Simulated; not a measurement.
# Collinear magnetic orders of CuAgO2, part 2 of 2

A self-consistent run ends on one state, which hangs on the start. Several orders of CuAgO2 are therefore started and their energies compared.

Plane-wave spin-polarised DFT; first run at PBEsol with U = 6 eV on Cu d; each input names its own settings.

So far, largest site moment (μB): step 2 (order 1, typed as ferro +) 0.337; step 3 (order 2, typed as antiferro q=(1/2,1/2,1/2) +−) 0.297; step 4 (start 3: antiferro q=(0,1/2,0) +−) 0.315; step 5 (order 4, typed as antiferro q=(0,1/2,1/2) +−) 0.260.

**6. Run 5 (antiferro q=(1/2,1/2,0) +−)**

Level of this step: PBEsol with U = 6 eV on Cu d; plane-wave spin-polarised DFT, collinear, PAW, self-consistent single point; PAW set soft_1.

The shells start from the occupation matrices of the lowest run so far, in the hope that the orders share one orbital state.

This order needs a doubled cell of 8 atoms.

This run holds the same structure in another cell (a 2.816 → 5.633 Å, b 6.708 → 4.380 Å, c 6.360 → 5.404 Å, α 58.2 → 90.0°, γ 90.0 → 50.0°).

The input, input.yaml:

```yaml
crystal:
  lattice:
    - [5.63288562, 0.0, 0.0]
    - [2.81644281, 3.35389257, 0.0]
    - [0.0, 0.0, 5.40417723]
  atoms:
    - { symbol: Cu, position: [0.0, 0.5, 0.5], spin: 1.0 }
    - { symbol: Cu, position: [0.5, 0.5, 0.5], spin: -1.0 }
    - { symbol: Ag, position: [0.0, 0.0, 0.0] }
    - { symbol: Ag, position: [0.5, 0.0, 0.0] }
    - { symbol: O, position: [0.75, 0.5, 0.27084978] }
    - { symbol: O, position: [0.25, 0.5, 0.27084978] }
    - { symbol: O, position: [0.75, 0.5, 0.72915022] }
    - { symbol: O, position: [0.25, 0.5, 0.72915022] }
magnetization:
  spin_polarized: true
kpoints:
  mp_grid: { grid: [8, 8, 5] }
hamiltonian:
  xc: pbesol
  hubbard:
    occupation_matrices:
      a0_more:
        matrix:
          - [0.9939, 0.0, 0.0, -0.0061, 0.0]
          - [0.0, 0.8965, 0.0, 0.0, 0.0]
          - [0.0, 0.0, 0.9948, 0.0, 0.0]
          - [-0.0061, 0.0, 0.0, 0.9821, 0.0]
          - [0.0, 0.0, 0.0, 0.0, 0.9934]
      a0_less:
        matrix:
          - [0.9936, 0.0, 0.0, -0.0067, 0.0]
          - [0.0, 0.5972, 0.0, 0.0, 0.0]
          - [0.0, 0.0, 0.9947, 0.0, 0.0]
          - [-0.0067, 0.0, 0.0, 0.9807, 0.0]
          - [0.0, 0.0, 0.0, 0.0, 0.9933]
    sites:
      - { site: 0, l: d, u_eff: 6.0, starting_ns: [{ spin: up, occupation_matrix: a0_more }, { spin: down, occupation_matrix: a0_less }] }
      - { site: 1, l: d, u_eff: 6.0, starting_ns: [{ spin: up, occupation_matrix: a0_less }, { spin: down, occupation_matrix: a0_more }] }
    projectors: ortho-atomic
  pseudopotentials: { kind: paw, paw: { folder: soft_1 }, xc_functional: pbe }
scf:
  occupations: { method: fermi_dirac, width: 0.05 }
  lower_state_search: "off"
checkpoint:
  write: ground.run
  compress: false
  write_wavefunctions: false
  write_every: 100000
```

Command:

```console
$ dft run input.yaml --threads 4 --pin off --max-ram 8192MiB --backend cpu --events-out ev --progress --plain --runs-dir out
```

Numbers of over 12 decimals in the logs are rounded to 6 here.

What it wrote:

```text
[...]
Crystal: 8 atoms, lattice volume = 102.096 Å³
Basis set: ecut = 420 eV, 2025 PW (Γ)
Bands: 62, of which v1, the nominal top of the filled ones, is band 50 counted from 1 (49 counted from 0)
Symmetry: 8 space group operations
[...]
k-points: 63 of 320
[...]
Starting moments: Σ|m| = 2 μB on 2 of 8 sites
[...]
Free energy (F): -30455.605023 eV
[...]
Internal energy: -30455.579024 eV  (E = F + TS)
E sigma→0 (E₀):  -30455.592024 eV
Entropy (-TS):   -0.025999 eV (-3.250 meV/atom)
Fermi energy:    10.313396 eV
[...]
--- Specified on-site occupations, and those of the state reported ---
  electrons in the specified blocks: 18.8404 specified, 18.8396 found
[...]
Occupation matrices written to <dir>
[key lines of the parts left out:]
SCF converged after 19 iterations
Magnetization: 0.0000 μB (50.0000 up, 50.0000 down)
```

It took 11 s on 4 threads of Arm Neoverse V1, shared host; peak memory 0.88 GiB; 42 s of CPU time.

The run ends antiferromagnetic, with moments up to 0.352 μB, 1.62 meV an atom below the first run in free energy.

**7. Start 6: ferro +**

The same order again, its shells started from the orbital state of the lowest run.

The input, input.yaml:

```yaml
crystal:
  lattice:
    - [2.81644281, 0.0, 0.0]
    - [0.0, 3.35389257, 0.0]
    - [0.0, 0.0, 5.40417723]
  atoms:
    - { symbol: Cu, position: [0.5, 0.5, 0.5], spin: 1.0 }
    - { symbol: Ag, position: [0.0, 0.0, 0.0] }
    - { symbol: O, position: [0.0, 0.5, 0.27084978] }
    - { symbol: O, position: [0.0, 0.5, 0.72915022] }
magnetization:
  spin_polarized: true
kpoints:
  mp_grid: { grid: [10, 8, 6] }
hamiltonian:
  xc: pbesol
  hubbard:
    occupation_matrices:
      a0_more:
        matrix:
          - [0.9939, 0.0, 0.0, -0.0061, 0.0]
          - [0.0, 0.9023, 0.0, 0.0, 0.0]
          - [0.0, 0.0, 0.9946, 0.0, 0.0]
          - [-0.0061, 0.0, 0.0, 0.9822, 0.0]
          - [0.0, 0.0, 0.0, 0.0, 0.9935]
      a0_less:
        matrix:
          - [0.9936, 0.0, 0.0, -0.0068, 0.0]
          - [0.0, 0.5915, 0.0, 0.0, 0.0]
          - [0.0, 0.0, 0.9948, 0.0, 0.0]
          - [-0.0068, 0.0, 0.0, 0.9806, 0.0]
          - [0.0, 0.0, 0.0, 0.0, 0.993]
    sites:
      - { site: 0, l: d, u_eff: 6.0, starting_ns: [{ spin: up, occupation_matrix: a0_more }, { spin: down, occupation_matrix: a0_less }] }
    projectors: ortho-atomic
  pseudopotentials: { kind: paw, paw: { folder: soft_1 }, xc_functional: pbe }
scf:
  occupations: { method: fermi_dirac, width: 0.05 }
  lower_state_search: "off"
checkpoint:
  write: ground.run
  compress: false
  write_wavefunctions: false
  write_every: 100000
```

What it wrote:

```text
[...]
Crystal: 4 atoms, lattice volume = 51.048 Å³
Basis set: ecut = 420 eV, 1017 PW (Γ)
Bands: 31, of which v1, the nominal top of the filled ones, is band 25 counted from 1 (24 counted from 0)
Symmetry: 8 space group operations
[...]
k-points: 120 of 480
[...]
Starting moments: Σ|m| = 1 μB on 1 of 4 sites
[...]
Free energy (F): -15227.796032 eV
[...]
Internal energy: -15227.781267 eV  (E = F + TS)
E sigma→0 (E₀):  -15227.788649 eV
Entropy (-TS):   -0.014765 eV (-3.691 meV/atom)
Fermi energy:    10.326529 eV
[...]
--- Specified on-site occupations, and those of the state reported ---
  electrons in the specified blocks: 9.4200 specified, 9.4201 found
[...]
Occupation matrices written to <dir>
[key lines of the parts left out:]
SCF converged after 20 iterations
Magnetization: 0.3949 μB (25.1975 up, 24.8025 down)
```

The job ended after 9.1 s (4 threads; peak memory 0.57 GiB; 35 s of CPU time).

The run ends ferromagnetic, with moments up to 0.337 μB.

It ends on the same state as the earlier run of this order.

**8. Start 7: antiferro q=(0,1/2,0) +−**

An open shell under U can end in several orbital states, so this order is run again from the occupation matrices of the lowest run so far.

Changes to input.yaml since step 7:

```diff
@@ -3,9 +3,13 @@
     - [2.81644281, 0.0, 0.0]
-    - [0.0, 3.35389257, 0.0]
+    - [0.0, 6.70778514, 0.0]
     - [0.0, 0.0, 5.40417723]
   atoms:
-    - { symbol: Cu, position: [0.5, 0.5, 0.5], spin: 1.0 }
+    - { symbol: Cu, position: [0.5, 0.25, 0.5], spin: 1.0 }
+    - { symbol: Cu, position: [0.5, 0.75, 0.5], spin: -1.0 }
     - { symbol: Ag, position: [0.0, 0.0, 0.0] }
-    - { symbol: O, position: [0.0, 0.5, 0.27084978] }
-    - { symbol: O, position: [0.0, 0.5, 0.72915022] }
+    - { symbol: Ag, position: [0.0, 0.5, 0.0] }
+    - { symbol: O, position: [0.0, 0.25, 0.27084978] }
+    - { symbol: O, position: [0.0, 0.75, 0.27084978] }
+    - { symbol: O, position: [0.0, 0.25, 0.72915022] }
+    - { symbol: O, position: [0.0, 0.75, 0.72915022] }
 magnetization:
@@ -13,3 +17,3 @@
 kpoints:
-  mp_grid: { grid: [10, 8, 6] }
+  mp_grid: { grid: [10, 4, 6] }
 hamiltonian:
@@ -34,2 +38,3 @@
       - { site: 0, l: d, u_eff: 6.0, starting_ns: [{ spin: up, occupation_matrix: a0_more }, { spin: down, occupation_matrix: a0_less }] }
+      - { site: 1, l: d, u_eff: 6.0, starting_ns: [{ spin: up, occupation_matrix: a0_less }, { spin: down, occupation_matrix: a0_more }] }
     projectors: ortho-atomic
```

What it wrote:

```text
[...]
Crystal: 8 atoms, lattice volume = 102.096 Å³
Basis set: ecut = 420 eV, 2005 PW (Γ)
Bands: 62, of which v1, the nominal top of the filled ones, is band 50 counted from 1 (49 counted from 0)
Symmetry: 8 space group operations
[...]
k-points: 72 of 240
[...]
Starting moments: Σ|m| = 2 μB on 2 of 8 sites
[...]
Free energy (F): -30455.590916 eV
[...]
Internal energy: -30455.564793 eV  (E = F + TS)
E sigma→0 (E₀):  -30455.577854 eV
Entropy (-TS):   -0.026123 eV (-3.265 meV/atom)
Fermi energy:    10.340142 eV
[...]
--- Specified on-site occupations, and those of the state reported ---
  electrons in the specified blocks: 18.8400 specified, 18.8469 found
[...]
Occupation matrices written to <dir>
[key lines of the parts left out:]
SCF converged after 21 iterations
Magnetization: -0.0000 μB (50.0000 up, 50.0000 down)
```

Wall time 27 s (4 threads); peak memory 0.99 GiB.

The run ends antiferromagnetic, with moments up to 0.315 μB, 0.143 meV an atom above the first run in free energy.

It ends on the same state as the earlier run of this order.

**9. Order 8, typed as antiferro q=(0,1/2,1/2) +−**

An open shell under U can end in several orbital states, so this order is run again from the occupation matrices of the lowest run so far.

input.yaml, the sections that differ from step 8:

```yaml
crystal:
  lattice:
    - [2.81644281, 0.0, 0.0]
    - [0.0, 6.70778514, 0.0]
    - [0.0, 3.35389257, 5.40417723]
  atoms:
    - { symbol: Cu, position: [0.5, 0.0, 0.5], spin: 1.0 }
    - { symbol: Cu, position: [0.5, 0.5, 0.5], spin: -1.0 }
    - { symbol: Ag, position: [0.0, 0.0, 0.0] }
    - { symbol: Ag, position: [0.0, 0.5, 0.0] }
    - { symbol: O, position: [0.0, 0.11457511, 0.27084978] }
    - { symbol: O, position: [0.0, 0.61457511, 0.27084978] }
    - { symbol: O, position: [0.0, 0.88542489, 0.72915022] }
    - { symbol: O, position: [0.0, 0.38542489, 0.72915022] }
kpoints:
  mp_grid: { grid: [9, 5, 5] }
# magnetization, hamiltonian, scf, checkpoint: as in step 8
```

What it wrote:

```text
[...]
Crystal: 8 atoms, lattice volume = 102.096 Å³
Basis set: ecut = 420 eV, 2025 PW (Γ)
Bands: 62, of which v1, the nominal top of the filled ones, is band 50 counted from 1 (49 counted from 0)
Symmetry: 8 space group operations
[...]
k-points: 45 of 225
[...]
Starting moments: Σ|m| = 2 μB on 2 of 8 sites
[...]
Free energy (F): -30455.583786 eV
[...]
Internal energy: -30455.557910 eV  (E = F + TS)
E sigma→0 (E₀):  -30455.570848 eV
Entropy (-TS):   -0.025876 eV (-3.235 meV/atom)
Fermi energy:    10.320688 eV
[...]
--- Specified on-site occupations, and those of the state reported ---
  electrons in the specified blocks: 18.8400 specified, 18.8754 found
[...]
Occupation matrices written to <dir>
[key lines of the parts left out:]
SCF converged after 23 iterations
Magnetization: 0.0000 μB (50.0000 up, 50.0000 down)
```

Wall time 20 s (4 threads); peak memory 0.77 GiB.

The run ends antiferromagnetic, with moments up to 0.260 μB, 1.03 meV an atom above the first run in free energy.

It ends on the same state as the earlier run of this order.

**10. Order 9, typed as antiferro q=(1/2,1/2,1/2) +−**

The same order again, its shells started from the orbital state of the lowest run.

input.yaml, the sections that differ from step 9:

```yaml
crystal:
  lattice:
    - [5.63288562, 0.0, 0.0]
    - [2.81644281, 3.35389257, 0.0]
    - [2.81644281, 0.0, 5.40417723]
  atoms:
    - { symbol: Cu, position: [0.75, 0.5, 0.5], spin: 1.0 }
    - { symbol: Cu, position: [0.25, 0.5, 0.5], spin: -1.0 }
    - { symbol: Ag, position: [0.0, 0.0, 0.0] }
    - { symbol: Ag, position: [0.5, 0.0, 0.0] }
    - { symbol: O, position: [0.61457511, 0.5, 0.27084978] }
    - { symbol: O, position: [0.11457511, 0.5, 0.27084978] }
    - { symbol: O, position: [0.38542489, 0.5, 0.72915022] }
    - { symbol: O, position: [0.88542489, 0.5, 0.72915022] }
kpoints:
  mp_grid: { grid: [8, 8, 8] }
# magnetization, hamiltonian, scf, checkpoint: as in step 9
```

What it wrote:

```text
[...]
Crystal: 8 atoms, lattice volume = 102.096 Å³
Basis set: ecut = 420 eV, 2025 PW (Γ)
Bands: 62, of which v1, the nominal top of the filled ones, is band 50 counted from 1 (49 counted from 0)
Symmetry: 8 space group operations
[...]
k-points: 95 of 512
[...]
Starting moments: Σ|m| = 2 μB on 2 of 8 sites
[...]
Free energy (F): -30455.579447 eV
[...]
Internal energy: -30455.548780 eV  (E = F + TS)
E sigma→0 (E₀):  -30455.564114 eV
Entropy (-TS):   -0.030667 eV (-3.833 meV/atom)
Fermi energy:    10.291589 eV
[...]
--- Specified on-site occupations, and those of the state reported ---
  electrons in the specified blocks: 18.8400 specified, 18.8673 found
[...]
Occupation matrices written to <dir>
[key lines of the parts left out:]
SCF converged after 18 iterations
Magnetization: 0.0000 μB (50.0000 up, 50.0000 down)
```

The job ended after 19 s (4 threads; peak memory 1.1 GiB; 75 s of CPU time).

The run ends antiferromagnetic, with moments up to 0.297 μB, 1.58 meV an atom above the first run in free energy.

It ends on the same state as the earlier run of this order.

**11. Ranking**

Lowest of the starts tried; no proof of the ground state. Ranking, by row:

```
                 typed order        final state  order kept  energy over the lowest (meV an atom)  energy (meV a magnetic atom)  largest moment (μB)  net moment (μB a cell)  atoms
  antiferro q=(1/2,1/2,0) +-  antiferromagnetic         yes                                     0                             0                0.352                       0      8
                     ferro +      ferromagnetic         yes                                  1.62                          6.48                0.337                   0.395      4
    antiferro q=(0,1/2,0) +-  antiferromagnetic         yes                                 1.763                         7.054                0.315                       0      8
  antiferro q=(0,1/2,1/2) +-  antiferromagnetic         yes                                 2.655                         10.62                 0.26                       0      8
antiferro q=(1/2,1/2,1/2) +-  antiferromagnetic         yes                                 3.197                         12.79                0.297                       0      8
```

**12. Check by the couplings**

Couplings from a run on the lowest state (constrained moments), the nearest shells, then any above a tenth of the largest J:

```csv
pair,distance (Å),mean J (meV),range within the shell (meV)
Cu–Cu,2.82,-1.49,0
Cu–Cu,3.35,1.27,0
Cu–Cu,4.38,0.0334,0
Cu–Cu,5.40,3.52,0
Cu–Cu,5.63,0.0220,0
Cu–Cu,6.09,0.333,0
Cu–Cu,6.36,0.115,0
Cu–Cu,6.56,-0.521,0
```

With E = −Σ J e·e over ordered pairs, summed pair by pair out to 11.66 Å, the orders cost (meV a magnetic atom):

| typed order | self-consistent | from the couplings |
| --- | --- | --- |
| antiferro q=(1/2,1/2,0) +- | 0.0 | 0.0 |
| ferro + | 6.5 | 1.7 |
| antiferro q=(0,1/2,0) +- | 7.1 | 3.2 |
| antiferro q=(0,1/2,1/2) +- | 10.6 | 19.7 |
| antiferro q=(1/2,1/2,1/2) +- | 12.8 | 17.6 |

**13. What came out**

| Quantity | Value |
| --- | --- |
| lowest state found | antiferromagnetic (typed antiferro q=(1/2,1/2,0) +−) |
| largest site moment in that state | 0.352 μB |
| net moment a cell in that state | 0 μB |
| next state | ferromagnetic, 6.48 meV a magnetic atom higher |

In words: Of the runs that finished, the antiferromagnetic state from the start «antiferro q=(1/2,1/2,0) +−» lies lowest, with moments up to 0.352 μB, 6.5 meV a magnetic atom below the next, a ferromagnetic state. A coupling run on the lowest state with moments reads a negative rotation (-9.2 meV a cell at q = (0.38, 0.12, 0.00) of its cell, a point of a coarse mesh), so another order, collinear or not, may lie lower; for orders in the ranking the self-consistent energies outweigh this reading. The couplings rank the orders otherwise than the self-consistent runs; why was not tested.

To bear in mind: The k meshes of the cells are not all equivalent, which blurs small differences. Only free energies at a smearing of 0.05 eV are compared; with states at the Fermi level the differences shift at zero width. Only 5 distinct end states were reached, which is no proof of the ground state: further patterns and wavevectors are not in the ranking. The cell is a computed entry of a database, at its computed volume; whether it is the phase that this substance takes at low temperature was not checked, so the results belong to this structure alone. The program's own search for lower states was off in the run that this rests on. This state has no gap, for one spin at least. Whether the real crystal is a metal was not checked: correlation or a distortion that this level or cell lacks can open a gap in such compounds, and a U can create order in a metal.

[Logs and program files are shortened in this print: banners, set-up blocks, solver, clock and traceback lines can be left out without a mark of their own.]

[Logs are printed without paths, hosts, clocks, repeated set-up lines and the standing remarks that a program may print on its own settings, such as how far it seeks lower states.]

[Hosts, paths, dates, database ids (printed as entryN), source tags and the programs' standing remarks are cut or masked in the printed files.]

[Where a cell is said to come from a database of computed structures, the database is the Materials Project.]
